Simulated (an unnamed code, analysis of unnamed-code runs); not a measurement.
# BN (P6_3/mmc): V_B-V_N, q = 0, part 2 of 2

How does the lattice of BN (P6_3/mmc) respond to V_B-V_N at charge 0, and which states lie at the filling edge? The model is a cell of 128 host atoms with 1 B and 1 N taken out.

unnamed code; plane-wave PAW DFT, PBEsol; relaxation and single points of a defect supercell.

So far: Set-up; Geometry, PBEsol.

## 3. Levels and charges at this geometry

Level of this step: plane-wave PAW DFT, PBEsol; single point of a neutral defect supercell on the structure relaxed with PBEsol (unnamed code).

This run also reports how far each state near the gap is spread, and the spin density at the nuclei.

Contents of q0_M2.point/input.yaml:

```yaml
crystal:
  checkpoint: "../q0_M2.relax_smeared.run"
  host: checkpoint
basis:
  ecutwfc: 420
  xc_grid: 2
hamiltonian:
  xc: pbesol
kpoints:
  mp_grid: { grid: [1, 1, 1] }
magnetization:
  spin_polarized: true
  initial_magnetization: 2
  spin_locking: { lock_magnetization: hard }
scf:
  occupations: { method: fermi_dirac, width: 0.01 }
  max_iter: 100
output:
  forces: true
  eigenvalues: true
  charged_corrections:
    epsilon: [4.79, 4.79, 2.73]
    static_epsilon: [6.56, 6.56, 3.17]
    defect_position: [0.375, 0.5, 0.375]
  eigenstates: { localisation: true }
  populations: true
  efg: {}
  band_densities: [{ bands: [v1, v1] }, { bands: [c1, c1] }]
  write_density: true
  write_potential: true
  volumetric_format: npy
checkpoint:
  read: "../q0_M2.relax_smeared.run"
  write: "../q0_M2.point.run"
  compress: false
  write_wavefunctions: false
  write_every: 100000
```

Command:

```bash
$ dft run input.yaml --threads 4 --pin off --max-ram 14131MiB --backend cpu --events-out ev --progress --plain --runs-dir out
```

Numbers of over 12 decimals in the logs are rounded to 6 here.

The log of the run:

```text
[...]
crystal.checkpoint: the structure is that of <dir>, a `relax` run, at its step 11: its result, under pbesol at a charge of 0 e; 126 atoms read, 0 with a starting moment; crystal.structure_sha256 for this input is
[...]
Crystal: 126 atoms, lattice volume = 1157.414 Å³
Basis set: ecut = 420 eV, 22641 PW (Γ), exchange–correlation on 144×144×180 points (8 copies of the dense FFT grid, shifted against one another)
Bands: 379, of which v1, the nominal top of the filled ones, is band 252 counted from 1 (251 counted from 0)
Symmetry: 1 space group operations
[...]
k-points: 1
[...]
Stability of the state it starts from, as read at its close in the collinear treatment: not read negative (Ritz values of 1 − χ₀K, real part plus size of imaginary part, from 0.97 to 1.2, by its mixing steps under no symmetry); [...]
Starting moments: Σ|m| = 2 μB on 126 of 126 sites; this step starts from the density that it was given
[...]
SCF iter   1: F=—  HF=-33617.240290 eV  |F-HF|=—  |Δ(HF+E_count)|=         —  Δρ=1.02e-6 (↑7.79e-7 ↓1.02e-6)  dr2=3.87e-8  dr2_m=1.79e-9  M=2.000 μB ∫|m|=2.166 μB  β_m=0.30  ethr=2.43e-11  ⟨swp⟩=4.0  Hψ=1763  notcnv=0
[...]
SCF iter   2: F=-33617.240290 eV  HF=-33617.240290 eV  |F-HF|=1.04e-8  |Δ(HF+E_count)|=   3.86e-9  Δρ=5.33e-7 (↑5.25e-7 ↓5.33e-7)  dr2=1.41e-8  dr2_m=6.48e-10  M=2.000 μB ∫|m|=2.166 μB  ethr=7.67e-12  ⟨swp⟩=7.5  Hψ=3235  notcnv=0
SCF 1 converged in 2 iterations: F = -33617.240290 eV  dr2 = 1.41e-8
[...]
SCF converged after 2 iterations
[...]
Magnetization: 2.0000 μB (253.0000 up, 251.0000 down)
Absolute magnetization: 2.1690 μB (∫|ρ↑−ρ↓|, with the PAW one-centre terms)
[...]
Per-site moments (μB) at R_I (Å): [(-1.3987824828765027e-5, 0.596071), (0.00325004, 0.585857), (9.426005307384504e-5, 0.596520), [... 123 left out ...]
Free energy (F): -33617.240290 eV
[...]
Internal energy: -33617.240290 eV  (E = F + TS)
E sigma→0 (E₀):  -33617.240290 eV
Fermi energy:    5.560548 (↑ 6.681226, ↓ 5.237980) eV
[...]
--- Forces (eV/Å), atoms counted from 1 ---
  atom   1  B      0.00000379     0.00032183     0.00040470
  atom   2  B     -0.00025170    -0.00018958     0.00029401
  [... 7 atoms left out ...]
  atom  10  B     -0.00009843     0.00008087     0.00003611
  [... 1 atom left out ...]
  atom  12  N     -0.00017253    -0.00065107    -0.00017288
  [... 5 atoms left out ...]
  atom  18  B      0.00002576    -0.00052253    -0.00079387
  [... 23 atoms left out ...]
  atom  42  B      0.00041381     0.00001326     0.00026197
  [... 7 atoms left out ...]
  atom  50  N     -0.00008458    -0.00090236    -0.00053672
  [... 5 atoms left out ...]
  atom  56  B     -0.00045517    -0.00095071    -0.00052726
  [... 17 atoms left out ...]
  atom  74  N     -0.00004332    -0.00035159    -0.00020745
  [... 5 atoms left out ...]
  atom  80  B     -0.00006939    -0.00002677     0.00080481
  [... 1 atom left out ...]
  atom  82  N      0.00041563    -0.00122637    -0.00110794
  [... 5 atoms left out ...]
  atom  88  B      0.00018347    -0.00064153    -0.00067584
  [... 38 atoms left out ...]
  max |Σ_I F_I| component: 4.97e-5 eV/Å
--- PAW observables at the nuclei: V_zz in 10²¹ V/m², potentials from the cell's mean, atoms counted from 1 ---
  [... 18 lines on atoms farther from the defect left out ...]
  atom  10  B  V_zz =    -3.242620   η = 0.1513   by run symmetry: allowed
            electrostatic potential = -320.389943 V   contact ρ = 482.830353 e/Å³   contact ρ_s (e/Å³): all electrons +0.694036, valence +0.827503
  [... 2 lines on atoms farther from the defect left out ...]
  atom  12  N  V_zz =    +1.421769   η = 0.1891   by run symmetry: allowed
[...]
atom  18  B  V_zz =    +2.468665   η = 0.4417   by run symmetry: allowed
[...]
atom  42  B  V_zz =    -3.242483   η = 0.1514   by run symmetry: allowed
[...]
atom  50  N  V_zz =    +1.633384   η = 0.8417   by run symmetry: allowed
[...]
atom  56  B  V_zz =    +2.656002   η = 0.3970   by run symmetry: allowed
[...]
atom  74  N  V_zz =    +1.421805   η = 0.1889   by run symmetry: allowed
[...]
atom  80  B  V_zz =    +2.468691   η = 0.4417   by run symmetry: allowed
[...]
atom  82  N  V_zz =    +1.633335   η = 0.8416   by run symmetry: allowed
[...]
atom  88  B  V_zz =    +2.655982   η = 0.3970   by run symmetry: allowed
[...]
--- Band table (eV) ---
[...]
--- Löwdin populations: 126 sites ---
  site symbol       q [e]    m [muB]
     0      B      2.6267    -0.0001
     1      B      2.6032     0.0020
  [... 7 atoms left out ...]
     9      B      2.5839     0.4372
  [... 1 atom left out ...]
    11      N      5.3181     0.0033
  [... 5 atoms left out ...]
    17      B      2.6584    -0.0124
  [... 23 atoms left out ...]
    41      B      2.5839     0.4372
  [... 7 atoms left out ...]
    49      N      5.3204     0.4725
  [... 5 atoms left out ...]
    55      B      2.6493    -0.0190
  [... 17 atoms left out ...]
    73      N      5.3181     0.0033
  [... 5 atoms left out ...]
    79      B      2.6584    -0.0124
  [... 1 atom left out ...]
    81      N      5.3204     0.4725
  [... 5 atoms left out ...]
    87      B      2.6493    -0.0190
  [... 38 atoms left out ...]
  spilling = 0.007111 (of n_electrons = 504.000000)
--- Band densities, each state counted as filled ---
  window                                       electrons  max residual (eV)  cut levels
  bands: [v1, v1]                    1.000000 + 1.000000             4.5e-5           0
  bands: [c1, c1]                    1.000000 + 1.000000             5.8e-5           0
```

Elapsed: 33 s, on 4 threads of Arm Neoverse V2, shared host; peak memory 2.4 GiB.

From eigenstates.tsv, first k-point; energies on the run's zero. The participation number counts the atoms that a state is spread over, of 126; bands count from 0.

| spin | band | energy (eV) | occupation | participation | largest share on | share |
| --- | --- | --- | --- | --- | --- | --- |
| down | 245 | 3.988 | 1.00 | 43.7 | N32 | 0.05 |
| down | 246 | 4.014 | 1.00 | 26.9 | N65 | 0.09 |
| down | 247 | 4.020 | 1.00 | 34.9 | N20 | 0.05 |
| down | 248 | 4.303 | 1.00 | 4.2 | N50 | 0.34 |
| down | 249 | 4.577 | 1.00 | 8.7 | N50 | 0.23 |
| down | 250 | 4.685 | 1.00 | 8.5 | N50 | 0.22 |
| down | 251 | 5.791 | 0.00 | 4.1 | B10 | 0.34 |
| down | 252 | 6.496 | 0.00 | 3.7 | N50 | 0.36 |
| down | 253 | 8.323 | 0.00 | 12.9 | B10 | 0.17 |
| down | 254 | 8.667 | 0.00 | 62.3 | B104 | 0.04 |
| down | 255 | 8.672 | 0.00 | 59.6 | B64 | 0.04 |
| up | 247 | 4.010 | 1.00 | 27.0 | N65 | 0.09 |
| up | 248 | 4.013 | 1.00 | 35.4 | N58 | 0.05 |
| up | 249 | 4.219 | 1.00 | 5.0 | B10 | 0.31 |
| up | 250 | 4.402 | 1.00 | 10.3 | N50 | 0.21 |
| up | 251 | 4.510 | 1.00 | 9.5 | N50 | 0.20 |
| up | 252 | 5.330 | 1.00 | 3.9 | N50 | 0.35 |
| up | 253 | 8.032 | 0.00 | 9.9 | B10 | 0.20 |
| up | 254 | 8.293 | 0.00 | 3.7 | B10 | 0.37 |
| up | 255 | 8.640 | 0.00 | 58.2 | B104 | 0.04 |
| up | 256 | 8.665 | 0.00 | 58.8 | B64 | 0.04 |
| up | 257 | 8.777 | 0.00 | 71.0 | B38 | 0.03 |

Under PBEsol at the zone centre alone, the highest filled state is spin up, spread over 4 of 126 atoms, and the lowest empty one, 0.46 eV above it, is spin down, spread over 4 of 126 atoms.

Löwdin populations of the atoms near the centre, and their excess over far atoms of the same element, which can also hold differences between inequivalent host sites (the log counts sites from 0):

| atom | distance from the centre (Å) | electrons | excess |
| --- | --- | --- | --- |
| N82 | 1.95 | 5.320 | -0.004 |
| N50 | 1.95 | 5.320 | -0.004 |
| B42 | 2.02 | 2.584 | -0.037 |
| B10 | 2.02 | 2.584 | -0.037 |
| B80 | 2.56 | 2.658 | 0.038 |
| B18 | 2.56 | 2.658 | 0.038 |
| N74 | 2.57 | 5.318 | -0.006 |
| N12 | 2.57 | 5.318 | -0.006 |

The largest moments in the atoms' spheres: N50 0.24, N82 0.24, B42 0.08, B10 0.08, N114 0.02, N20 0.02 μB.

Contact couplings A = (2/3) μ0 ge μB gN μN ρs / (2S h), for each element's most abundant magnetic isotope:

| atom | isotope | distance from the centre (Å) | contact spin density (e/Å³) | A (MHz) |
| --- | --- | --- | --- | --- |
| B42 | 11B | 2.02 | 0.694 | 73.8 |
| B10 | 11B | 2.02 | 0.694 | 73.8 |
| N50 | 14N | 1.95 | 1.78 | 42.5 |
| N82 | 14N | 1.95 | 1.78 | 42.5 |
| B2 | 11B | 3.65 | 0.132 | 14.0 |
| B34 | 11B | 4.42 | 0.0993 | 10.5 |
| B96 | 11B | 4.42 | 0.0993 | 10.5 |
| B72 | 11B | 4.02 | 0.0984 | 10.5 |
| B104 | 11B | 4.02 | 0.0984 | 10.5 |
| B18 | 11B | 2.56 | 0.0533 | 5.7 |

Spin density in the bc plane at fractional x = 0.375, through the centre, with atoms of B and N within 0.45 Å of it.

Ten even steps from '_' (0.00 e/Å³) to '@' (0.45 e/Å³), each cell a mean:
```
________________________________________________________
________________________________________________________
________________________________________________________
________________________________________________________
________________________________________________________
________________________________________________________
________________________________________________________
________________________________________________________
________________________________________________________
________________________________________________________
________________________________________________________
________________________________________________________
________________________________________________________
__________________......____________....________________
________________..====::..________::@@%%..______________
________________..----::..________::**++________________
____________________..__________________________________
________________________________________________________
________________________________________________________
________________________________________________________
________________________________________________________
________________________________________________________
________________________________________________________
________________________________________________________
```
Columns run along b (10.0 Å), rows up along c (13.3 Å). Atoms in or near the plane, at fractional coordinates: B at (0.17, 0.13), B at (0.08, 0.37), N at (0.08, 0.13), N at (0.17, 0.37), B at (0.17, 0.62), B at (0.08, 0.87), N at (0.08, 0.62), N at (0.17, 0.87), B at (0.42, 0.13), B at (0.33, 0.37), N at (0.33, 0.13), B at (0.42, 0.62), B at (0.33, 0.87), N at (0.33, 0.62) and more.

Valence density in the bc plane at fractional x = 0.375, through the centre, with atoms of B and N within 0.45 Å of it. It is the smooth field of the valence electrons, not physical close to the nuclei.

Ten even steps from '0' (0.0 e/Å³) to '9' (2.7 e/Å³), each cell a mean:
```
0000000000000000000000000000
1111222111122211112221111222
4224898522489852248985224898
3223676322367632236763223676
0000111000011100001110000111
0000000000000000000000000000
0000000000000000000000000000
1221101122110112211011221111
6996323689632369963236996323
5775323577532357753234775323
1111000111100011110001111000
0000000000000000000000000000
0000000000000000000000000000
1111222110000000001221111222
5324798521100000015995324798
3223576321000000014764223576
0000111000000000000110000111
0000000000000000000000000000
0000000000000000000000000000
2222111222211122221112222111
6996323699632369963236996323
4664222466422246642224664222
0110000011000001100000110000
0000000000000000000000000000
```
Columns run along b (10.0 Å), rows up along c (13.3 Å). Atoms in or near the plane, at fractional coordinates: B at (0.17, 0.13), B at (0.08, 0.37), N at (0.08, 0.13), N at (0.17, 0.37), B at (0.17, 0.62), B at (0.08, 0.87), N at (0.08, 0.62), N at (0.17, 0.87), B at (0.42, 0.13), B at (0.33, 0.37), N at (0.33, 0.13), B at (0.42, 0.62), B at (0.33, 0.87), N at (0.33, 0.62) and more.

Electrostatic potential energy in the bc plane at fractional x = 0.375, through the centre, with atoms of B and N within 0.45 Å of it. With pseudopotentials it is smooth inside the atoms' cores, unlike the true potential.

Values in eV, 13 rows by 16 columns, each cell a mean:
```
  6   5   7   7   6   5   7   7   6   5   7   7   6   5   7   7
-17 -26 -19 -26 -17 -26 -19 -26 -18 -25 -19 -26 -17 -25 -19 -26
  5   4   7   6   5   4   7   6   5   4   7   6   5   4   7   6
  9   9   9   8   9   9   9   8   9  10   9   8   9   9   9   8
-13 -20 -14 -20 -13 -19 -13 -19 -13 -20 -14 -19 -13 -20 -14 -20
  0  -3  -1  -4   0  -3  -2  -5   0  -2  -1  -5   0  -2  -1  -4
  9   9   9   9   9   9   9  10  11  11  11  11  10  10  10  10
 -7 -11  -6 -10  -9  -9   6  10  11  11   0 -10  -6 -10  -6 -10
 -9 -13  -8 -13 -11 -11   6  10  11  11  -2 -13  -8 -12  -8 -13
  9   9   9   9   9   9   9  10  11  11  11  11  10  10  10  10
  2   0   0  -2   1  -1   0  -2   2   0   0  -2   2   0   1  -2
-15 -22 -16 -21 -15 -21 -15 -21 -15 -22 -15 -21 -15 -22 -16 -22
  9   9   8   8   9   9   8   8   9   9   8   8   9   9   8   8
```
Columns run along b (10.0 Å; values clipped at the 3rd and 97th percentile), rows up along c (13.3 Å). Atoms in or near the plane, at fractional coordinates: B at (0.17, 0.13), B at (0.08, 0.37), N at (0.08, 0.13), N at (0.17, 0.37), B at (0.17, 0.62), B at (0.08, 0.87), N at (0.08, 0.62), N at (0.17, 0.87), B at (0.42, 0.13), B at (0.33, 0.37), N at (0.33, 0.13), B at (0.42, 0.62), B at (0.33, 0.87), N at (0.33, 0.62) and more.

From the caveats of place-levels on the PBEsol run of this state at the zone centre alone, each cut to its opening words:

- charge 0 (2 μB): its only k-point is the zone centre, where a defect's energies can be off by tenths of an eV or more

## 4. Summary of results

| Item | Value |
| --- | --- |
| charge | 0 |
| total moment | 2.00 μB, locked in the input |
| energy over the lowest state of this charge, uncorrected | 0.37 eV |
| energy gained in the first finished relaxation of this state as set up | 6.75 eV, from the randomly displaced start |
| largest displacement from the ideal sites | 0.11 Å |
| atoms nearest to the centre | N 1.95, N 1.95, B 2.02, B 2.02, B 2.56, B 2.56, N 2.57, N 2.57 Å |
| highest filled state at the first k-point | spin up, spread over 4 of 126 atoms |
| lowest empty state at the first k-point | 0.46 eV above it, spin down, spread over 4 of 126 atoms |
| largest contact hyperfine coupling | 74 MHz (11B, B42) |

**Reading.** At charge 0 the cell relaxes by 6.75 eV from its start (a figure that depends in part on that start) in its first finished relaxation; after the last one (PBEsol) atoms stand up to 0.11 Å from the ideal sites; at the first k-point the highest filled state is spread over 4 of 126 atoms and the lowest empty one lies 0.46 eV above it. place-levels (PBEsol) holds charge 0 at 0 μB (lowest) and 2 μB (0.37 eV over the lowest). Another run of this charge, with another spin or start, lies 0.37 eV lower under PBEsol at the zone centre alone, so this is not the ground state. The energy fell by 6.745 eV from the randomly displaced start; against the sites as typed, B10 ends farthest off, by 0.11 Å. Keep in mind: sampling at the zone centre alone can move energies of charged and open-shell states by tenths of an eV or more in cells of this size; PBEsol makes the gap too small and tends to spread out bound carriers.

[Logs are printed without paths, hosts, clocks, repeated set-up lines and the standing remarks that a program may print on its own settings, such as how far it seeks lower states.]

[Hosts, paths, dates, database ids (printed as entryN), source tags and the programs' standing remarks are cut or masked in the printed files.]

[A defect's name tells the site on which it was built; relaxed atoms can leave that site.]

[For some hosts the program warned that the k-mesh of the response run may be too coarse for force constants and the static dielectric constant; such warnings are not shown here.]
